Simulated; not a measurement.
**Ta_Zr (+1) in a 96-atom cell of ZrO2 (P2_1/c)**

Aim: the structure, spin and electronic states of Ta_Zr in ZrO2 (P2_1/c) with charge +1. The model is a cell of 96 host atoms with 1 Zr taken out and 1 Ta put in.

Calculated with an electronic-structure code; plane-wave PAW DFT, r2SCAN; relaxation and single points of a defect supercell at fixed charge in a uniform background.

## (1) The starting structure

The cell holds 96 atoms: 31 Zr, 64 O and 1 Ta. Its edges and angles: a = 10.304 Å, b = 10.454 Å, c = 10.658 Å, α = 90.0°, β = 99.4°, γ = 90.0°. It derives from ZrO2 (space group P2_1/c). Nearest the centre at fractional (0.638, 0.521, 0.605): Ta88 at 0.00 Å, O90 at 2.05 Å, O24 at 2.07 Å, O68 at 2.15 Å, O77 at 2.16 Å, O91 at 2.17 Å, O93 at 2.26 Å, O58 at 2.27 Å. The cell carries charge +1.

The host's dielectric constants go in as inputs: principal values (4.99, 5.46, 5.48) for the electrons alone, principal values (17.55, 22.75, 24.92) with the ions, computed on the host (DFPT, PBEsol, on the r2SCAN cell), and a cell off the functional's own equilibrium shifts the ionic part.

The cell's shortest repeat is 10.3 Å.

## (2) Relaxation, r2SCAN

Each atom starts 0.05 Å or so off its site in a random direction. Forces are taken at one point at (¼, ¼, ¼). The cell holds 1 electron fewer than the neutral one, with a uniform background that keeps it neutral on the whole.

Contents of qp1.relax/input.yaml:

```yaml
crystal:
  lattice:
    - [5.15224356, 0.0, 0.00176417]
    - [0.0, 5.22701853, 0.0]
    - [-0.87177064, 0.0, 5.25741753]
  atoms:
    - { symbol: Zr, position: [0.7238563, 0.95788826, 0.79024022] }
    - { symbol: Zr, position: [0.7238563, 0.54211174, 0.29024022] }
    - { symbol: Zr, position: [0.2761437, 0.45788826, 0.70975978] }
    - { symbol: Zr, position: [0.2761437, 0.04211174, 0.20975978] }
    - { symbol: O, position: [0.06920479, 0.16631108, 0.84402479] }
    - { symbol: O, position: [0.06920479, 0.33368892, 0.34402479] }
    - { symbol: O, position: [0.55039684, 0.25737204, 0.0220931] }
    - { symbol: O, position: [0.44960316, 0.75737204, 0.4779069] }
    - { symbol: O, position: [0.55039684, 0.24262796, 0.5220931] }
    - { symbol: O, position: [0.44960316, 0.74262796, 0.9779069] }
    - { symbol: O, position: [0.93079521, 0.66631108, 0.65597521] }
    - { symbol: O, position: [0.93079521, 0.83368892, 0.15597521] }
  supercell: [2, 2, 2]
  defects: [{ substitution: { at: 87, symbol: Ta } }]
total_charge: 1
basis:
  ecutwfc: 500
  xc_grid: 2
hamiltonian:
  xc: r2scan
  pseudopotentials: { kind: paw, paw: { folder: soft_1 } }
kpoints:
  mp_grid: { grid: [1, 1, 1], shift: [0.25, 0.25, 0.25] }
scf:
  occupations: { method: fixed }
  max_iter: 80
output:
  forces: true
  charged_corrections:
    epsilon: [[5.41, 0.0, 0.17], [0.0, 5.46, 0.0], [0.17, 0.0, 5.06]]
    static_epsilon: [[24.57, 0.0, 1.56], [0.0, 22.75, 0.0], [1.56, 0.0, 17.9]]
relax:
  f_tol: 0.02
  max_steps: 80
  random_displacement: { amplitude: 0.05, seed: 4177 }
checkpoint:
  write: "../qp1.relax.run"
  compress: false
  write_wavefunctions: true
  write_every: 100000
```

The run is started by

```
$ dft run input.yaml --threads 4 --pin off --max-ram 15073MiB --backend cpu --events-out ev --progress --plain --runs-dir out
```

Numbers of over 12 decimals in the logs are rounded to 6 here.

The log of the run:

```text
[... repeated set-up lines and file paths are left out, and long positions are rounded to six places ...]
Engine: dft, aarch64-unknown-linux-gnu
Pseudopotentials: kind: paw
Pseudopotential: Zr, paw, valence charge 12, recommended cutoff 500 eV (meta_gga), soft_1/Zr.paw
Pseudopotential: O, paw, valence charge 6, recommended cutoff 500 eV (meta_gga), soft_1/O.paw
Pseudopotential: Ta, paw, valence charge 13, recommended cutoff 500 eV (meta_gga), soft_1/Ta.paw
Functional definition: r2SCAN
  parameter k0 = 0.174
  parameter k1 = 0.065
  parameter a1 = 4.9479
  exchange = r2scan_x(k0 = k0, k1 = k1, a1 = a1)
  correlation = r2scan_c
Crystal: 96 atoms, lattice volume = 1132.759 Å³
Basis set: ecut = 500 eV, 28759 PW (Γ), exchange–correlation on 160×160×160 points (8 copies of the dense FFT grid, shifted against one another)
Bands: 480, of which v1, the nominal top of the filled ones, is band 384 counted from 1 (383 counted from 0)
Symmetry: 1 space group operations
k-points: 1
Non-local potential: Zr, projectors of the file, l = 0: 3, l = 1: 2, l = 2: 2, l = 3: 1
Non-local potential: O, projectors of the file, l = 0: 2, l = 1: 2, l = 2: 1
Non-local potential: Ta, projectors of the file, l = 0: 3, l = 1: 2, l = 2: 2, l = 3: 1
PAW form: soft (Blöchl's): semilocal exchange-correlation on the pseudo side does not see the compensation charge
PAW frozen core: Zr, regenerated for the run's functional (the file was generated under x = pbe(κ = 0.804, μ = 0.219515), c = pbe(β = 0.066725))
PAW frozen core: O, regenerated for the run's functional (the file was generated under x = pbe(κ = 0.804, μ = 0.219515), c = pbe(β = 0.066725))
PAW frozen core: Ta, regenerated for the run's functional (the file was generated under x = pbe(κ = 0.804, μ = 0.219515), c = pbe(β = 0.066725))
PAW one-centre angular grid: Zr, 590 points (default); XC on 160 Gauss nodes
PAW one-centre angular grid: O, 302 points (default); XC on 160 Gauss nodes
PAW one-centre angular grid: Ta, 590 points (default); XC on 160 Gauss nodes
Initial density: superposition of atomic densities (chi_scale 0.1, normalization cell, long waves kept (reshape's long-wave potential 0.08 eV rms))
Initial wavefunctions: pseudopotential atomic-orbital guess
Functional: x = r2scan, c = r2scan; τ floored in thin density (d = 2e-4 eV/Å³)
SCF iter   1: F=—  HF=-176581.008205 eV  |F-HF|=—  |Δ(HF+E_count)|=         —  Δρ=6.52e-2  dr2=5.35e1  dr2_τ=9.02e0  ethr=3.10e-3  ⟨swp⟩=5.0  Hψ=1315  notcnv=0  defer=93
preconditioner: auto → Resta (q_TF=auto, 2.557 Å⁻¹)  ε∞=3.7  [insulator: Δε(μ)=4.250 eV  Ē_g=17.746 eV  n_scr=316 (ndim 8)  ℏωp=29.1 eV  f_vac=0.000  ε∞_Penn≈3.7]
SCF iter   2: F=—  HF=-176579.998093 eV  |F-HF|=—  |Δ(HF+E_count)|=    1.01e0  Δρ=3.68e-2  dr2=1.08e1  dr2_τ=1.65e0  ethr=3.10e-3  ⟨swp⟩=3.0  Hψ=774  notcnv=0  defer=92
SCF iter   3: F=—  HF=-176582.542903 eV  |F-HF|=—  |Δ(HF+E_count)|=    2.54e0  Δρ=1.48e-2  dr2=2.90e0  dr2_τ=2.17e-1  ethr=1.41e-3  ⟨swp⟩=3.0  Hψ=584  notcnv=0  defer=94
SCF iter   4: F=—  HF=-176582.514554 eV  |F-HF|=—  |Δ(HF+E_count)|=   2.83e-2  Δρ=3.48e-3  dr2=1.13e-1  dr2_τ=1.39e-2  ethr=3.78e-4  ⟨swp⟩=2.0  Hψ=773  notcnv=0  defer=94
SCF iter   5: F=—  HF=-176582.541366 eV  |F-HF|=—  |Δ(HF+E_count)|=   2.68e-2  Δρ=1.55e-3  dr2=2.34e-2  dr2_τ=2.66e-3  ethr=1.47e-5  ⟨swp⟩=3.0  Hψ=649  notcnv=0  defer=94
SCF iter   6: F=—  HF=-176582.541640 eV  |F-HF|=—  |Δ(HF+E_count)|=   2.74e-4  Δρ=6.91e-4  dr2=4.93e-3  dr2_τ=8.15e-4  ethr=3.04e-6  ⟨swp⟩=3.0  Hψ=648  notcnv=0  defer=94
SCF iter   7: F=—  HF=-176582.539576 eV  |F-HF|=—  |Δ(HF+E_count)|=   2.06e-3  Δρ=1.39e-4  dr2=1.96e-4  dr2_τ=2.29e-5  ethr=6.42e-7  ⟨swp⟩=2.0  Hψ=738  notcnv=0  defer=94
SCF iter   8: F=—  HF=-176582.539659 eV  |F-HF|=—  |Δ(HF+E_count)|=   8.28e-5  Δρ=8.70e-5  dr2=7.15e-5  dr2_τ=8.10e-6  ethr=2.55e-8  ⟨swp⟩=2.0  Hψ=645  notcnv=0  defer=94
SCF iter   9: F=-176582.539652 eV  HF=-176582.539651 eV  |F-HF|=6.88e-7  |Δ(HF+E_count)|=   8.23e-6  Δρ=1.61e-5  dr2=2.31e-6  dr2_τ=3.55e-7  ethr=1.30e-9  ⟨swp⟩=3.0  Hψ=1621  notcnv=0
SCF 1 converged in 9 iterations: F = -176582.539652 eV  dr2 = 2.31e-6
  greatest PAW one-centre occupation: 1.005 electrons in one spin orbital (limit 2), on the Zr atom at site 25 (counted from 0), in its partial waves of l = 0
relax step   1: F+E_penalty+E_count = -176582.53965168 eV  Δ(F+E_penalty+E_count) = +0.000e0 eV  max|allowed force component| = 2.719e0 eV/Å  Δτ_max = 0.0000 Å  (9 SCF iters, dr2 threshold 1.00e-5 eV, accepted)
[... the SCF cycles and remarks between the steps are left out from here to the last step ...]
relax step   2: F+E_penalty+E_count = -176584.19968857 eV  Δ(F+E_penalty+E_count) = -1.660e0 eV  max|allowed force component| = 1.315e0 eV/Å  Δτ_max = 0.1662 Å  (7 SCF iters, dr2 threshold 1.00e-4 eV, accepted)
relax step   3: F+E_penalty+E_count = -176584.92740911 eV  Δ(F+E_penalty+E_count) = -7.277e-1 eV  max|allowed force component| = 3.096e0 eV/Å  Δτ_max = 0.1577 Å  (7 SCF iters, dr2 threshold 1.00e-4 eV, accepted)
relax step   4: F+E_penalty+E_count = -176585.18235737 eV  Δ(F+E_penalty+E_count) = -2.549e-1 eV  max|allowed force component| = 2.858e-1 eV/Å  Δτ_max = 0.1179 Å  (6 SCF iters, dr2 threshold 1.00e-4 eV, accepted)
relax step   5: F+E_penalty+E_count = -176585.20370298 eV  Δ(F+E_penalty+E_count) = -2.135e-2 eV  max|allowed force component| = 7.296e-2 eV/Å  Δτ_max = 0.0264 Å  (6 SCF iters, dr2 threshold 5.10e-6 eV, accepted)
relax step   6: F+E_penalty+E_count = -176585.20540594 eV  Δ(F+E_penalty+E_count) = -1.703e-3 eV  max|allowed force component| = 3.002e-2 eV/Å  Δτ_max = 0.0171 Å  (7 SCF iters, accepted)
SCF iter   1: F=—  HF=-176585.206470 eV  |F-HF|=—  |Δ(HF+E_count)|=         —  Δρ=1.98e-4  dr2=2.82e-4  dr2_τ=7.22e-3  ethr=3.20e-7  ⟨swp⟩=5.0  Hψ=1038  notcnv=0  defer=94
SCF iter   2: F=—  HF=-176585.207519 eV  |F-HF|=—  |Δ(HF+E_count)|=   1.05e-3  Δρ=1.09e-4  dr2=8.37e-5  dr2_τ=8.03e-6  ethr=3.67e-8  ⟨swp⟩=2.0  Hψ=896  notcnv=0  defer=92
SCF iter   3: F=—  HF=-176585.205692 eV  |F-HF|=—  |Δ(HF+E_count)|=   1.83e-3  Δρ=3.72e-5  dr2=9.99e-6  dr2_τ=2.31e-6  ethr=1.09e-8  ⟨swp⟩=2.0  Hψ=738  notcnv=0  defer=92
SCF iter   4: F=—  HF=-176585.205694 eV  |F-HF|=—  |Δ(HF+E_count)|=   2.51e-6  Δρ=1.55e-5  dr2=1.39e-6  dr2_τ=2.79e-7  ethr=1.30e-9  ⟨swp⟩=2.0  Hψ=644  notcnv=0  defer=92
SCF iter   5: F=—  HF=-176585.205695 eV  |F-HF|=—  |Δ(HF+E_count)|=   6.23e-7  Δρ=7.16e-6  dr2=2.81e-7  dr2_τ=3.47e-8  ethr=1.81e-10  ⟨swp⟩=2.0  Hψ=740  notcnv=0  defer=92
SCF iter   6: F=-176585.205695 eV  HF=-176585.205695 eV  |F-HF|=1.66e-9  |Δ(HF+E_count)|=   2.20e-7  Δρ=9.19e-7  dr2=7.09e-9  dr2_τ=8.03e-10  ethr=1.30e-11  ⟨swp⟩=4.0  Hψ=1443  notcnv=0
SCF 7 converged in 6 iterations: F = -176585.205695 eV  dr2 = 7.09e-9
relax step   7: F+E_penalty+E_count = -176585.20569513 eV  Δ(F+E_penalty+E_count) = -2.892e-4 eV  max|allowed force component| = 6.644e-3 eV/Å  Δτ_max = 0.0050 Å  (6 SCF iters, accepted)
NSCF: frozen V_eff on 1 k-points
the band table was solved once a step of the walk had ended and its energy, with any forces and stress, was formed, with the checks that follow a solve (2016 applications of the Hamiltonian). They found nothing against the state; [...]
iter 1 solved again at ethr=1.00e-12 eV; its pass at ethr=3.10e-3 eV (dr2=7.20e-9 eV) is discarded
SCF iter   1: F=—  HF=-176585.205695 eV  |F-HF|=—  |Δ(HF+E_count)|=         —  Δρ=9.20e-7  dr2=7.10e-9  dr2_τ=8.03e-10  ethr=1.00e-12  ⟨swp⟩=2.0  Hψ=1712  notcnv=0
SCF iter   2: F=-176585.205695 eV  HF=-176585.205695 eV  |F-HF|=1.66e-9  |Δ(HF+E_count)|=   1.92e-9  Δρ=4.80e-7  dr2=2.02e-9  dr2_τ=2.37e-10  ethr=1.00e-12  ⟨swp⟩=3.0  Hψ=1059  notcnv=0
SCF 8 converged in 2 iterations: F = -176585.205695 eV  dr2 = 2.02e-9
NSCF: frozen V_eff on 1 k-points
the band table was solved once a step of the walk had ended and its energy, with any forces and stress, was formed, with the checks that follow a solve (1357 applications of the Hamiltonian). They found nothing against the state; [...]
SCF converged after 2 iterations
Free energy (F): -176585.205695 eV
Harris-Foulkes:  -176585.205695 eV  (|F-HF|=1.66e-9)
Internal energy: -176585.205695 eV  (E = F + TS)
E sigma→0 (E₀):  -176585.205695 eV
Fermi energy:    9.943193 eV
--- Per-component energies (eV) ---
  E_band       = -3749.427631
  E_kinetic    = 21082.448209
  E_local      = -40069.660764  (includes V_loc(G=0)·N_el)
  E_nonlocal   = 5511.861070
  E_hartree    = 13994.941934
  E_xc         = -9528.526535
  E_vxc        = -13150.457486  (∫ρ·V_xc dr)
  E_paw        = -111268.173833  (= ΣΔE_a)
  E_vpaw       = -5914.466676  (= ΣTr[D̂ρ^β])
  E_aug_tail   = 0.017120  (compensation charges beyond the density's cutoff)
  E_vtau       = 800.947882  (kinetic-family band-sum trace: ∫τ·v_τ [+ j·A + Jᵃ·Aᵃ] dr)
  E_ewald      = -56300.205131
  E_core_change = -7.907766  (= ΣΔE_core)
  E_smearing   = -0.000000  (= −TS)
  E_closure    = 0.000000  (closes the sum)
  E_deformation_potential = 20.107800  (in the stress; not in F)
  Σ components = -176585.205695   (vs F -176585.205695, Δ=0.00e0)
--- Forces (eV/Å), atoms counted from 1 ---
  atom   1  Zr     0.00269270     0.00061687     0.00089124
  atom   2  Zr     0.00041369    -0.00034837     0.00148175
  [... 21 atoms left out ...]
  atom  24  O     -0.00236761    -0.00278640    -0.00092550
  [... 33 atoms left out ...]
  atom  58  O     -0.00033478    -0.00089415     0.00163629
  [... 9 atoms left out ...]
  atom  68  O      0.00174860    -0.00289668    -0.00142679
  [... 8 atoms left out ...]
  atom  77  O      0.00041754    -0.00205982     0.00244536
  [... 9 atoms left out ...]
  atom  87  Zr     0.00127046     0.00018064    -0.00235810
  atom  88  Ta     0.00367058     0.00115096    -0.00665560
  [... 1 atom left out ...]
  atom  90  O     -0.00006465     0.00166949     0.00142603
  atom  91  O      0.00310521     0.00318873     0.00366269
  [... 1 atom left out ...]
  atom  93  O      0.00106979     0.00133875     0.00005030
  [... 3 atoms left out ...]
  max |Σ_I F_I| component: 1.31e-3 eV/Å
--- Charged-cell corrections in eV (Makov–Payne, q = +1.000 e, ε = [[24.570, 0.000, 1.560], [0.000, 22.750, 0.000], [1.560, 0.000, 17.900]]) ---
  F (periodic)     = -176585.205695  (uncorrected; the corrections below are reported, never added to it)
  E_corr1          = +0.090423  (monopole, q²α_M/2ε̄L, of the cell on which ε is isotropic)
  F Makov-Payne    = -176585.115272  (F + E_corr1; no measured alignment; for a localised charge, not one spread in a band: unchecked)
  no potential alignment in this run, which stands beside a crystal: run the host's input off dft write-host-input, and read the two finished runs by dft place-levels (neither reads a slab, a wire or a sheet, whose cell leaves a vacuum)
--- Band table (eV) ---
  k-point 0: bands = ["-59.5528", "-39.0390", "-39.0337", "-39.0153", [... 472 left out ...] "17.4299", "17.4363", "17.4670", "17.5330"]
--- Relaxed structure (7 steps of the walk, 7 accepted, 0 SCFs on fresh bases) ---
  F+E_penalty+E_count = -176585.20569513 eV   max|allowed force component| = 6.644e-3 eV/Å
  atoms:
    - { symbol: Zr, position: [0.362648, 0.479548, 0.394887] }
    - { symbol: Zr, position: [0.361803, 0.270805, 0.144889] }
    [... 21 atoms left out ...]
    - { symbol: O, position: [0.475997, 0.419232, 0.580996] }
    [... 33 atoms left out ...]
    - { symbol: O, position: [0.721144, 0.376465, 0.490869] }
    [... 9 atoms left out ...]
    - { symbol: O, position: [0.719060, 0.386564, 0.732464] }
    [... 8 atoms left out ...]
    - { symbol: O, position: [0.539263, 0.581206, 0.429519] }
    [... 9 atoms left out ...]
    - { symbol: Zr, position: [0.639237, 0.729589, 0.857026] }
    - { symbol: Ta, position: [0.637643, 0.523471, 0.605540] }
    [... 1 atom left out ...]
    - { symbol: O, position: [0.536934, 0.658304, 0.669469] }
    - { symbol: O, position: [0.770244, 0.624933, 0.517753] }
    [... 1 atom left out ...]
    - { symbol: O, position: [0.770892, 0.619512, 0.758291] }
    [... 3 atoms left out ...]
```

Wall time 5.3 min (4 threads of Arm Neoverse V2, shared host); peak memory 4.2 GiB; 21 min of CPU time.

Step by step:

```csv
step,energy less that of the first step (eV),largest force component (eV/Å)
1,0.0000,2.7188
2,-1.6600,1.3150
3,-2.3878,3.0956
4,-2.6427,0.2858
5,-2.6641,0.0730
6,-2.6658,0.0300
7,-2.6660,0.0066
```

The atoms that moved most (Å, from the sites as typed, ahead of the random displacement, the mean shift of all atoms taken out):

```csv
atom,dx,dy,dz,length
O68,-0.050,0.080,-0.073,0.119
O24,0.102,0.023,0.027,0.108
O91,-0.065,-0.041,0.066,0.102
O90,0.026,-0.092,-0.031,0.100
O77,0.033,-0.023,0.075,0.084
O58,-0.043,0.052,0.016,0.069
O10,0.061,0.008,0.012,0.062
O93,-0.042,-0.021,-0.033,0.058
```

The largest force component ends at 0.0066 eV/Å, within the tolerance of 0.02 eV/Å. The energy fell by 2.67 eV, counted from the randomly displaced start.

Neighbours of Ta88 at the end:

```csv
atom,distance (Å)
O90,1.939
O24,1.972
O68,2.052
O91,2.070
O77,2.071
O93,2.194
O58,2.222
Zr1,3.347
```

(Part 1 of 2 ends here.)

[Logs are printed without paths, hosts, clocks, repeated set-up lines and the standing remarks that a program may print on its own settings, such as how far it seeks lower states.]

[Hosts, paths, dates, database ids (printed as entryN), source tags and the programs' standing remarks are cut or masked in the printed files.]

[A defect's name tells the site on which it was built; relaxed atoms can leave that site.]

[For some hosts the program warned that the k-mesh of the response run may be too coarse for force constants and the static dielectric constant; such warnings are not shown here.]
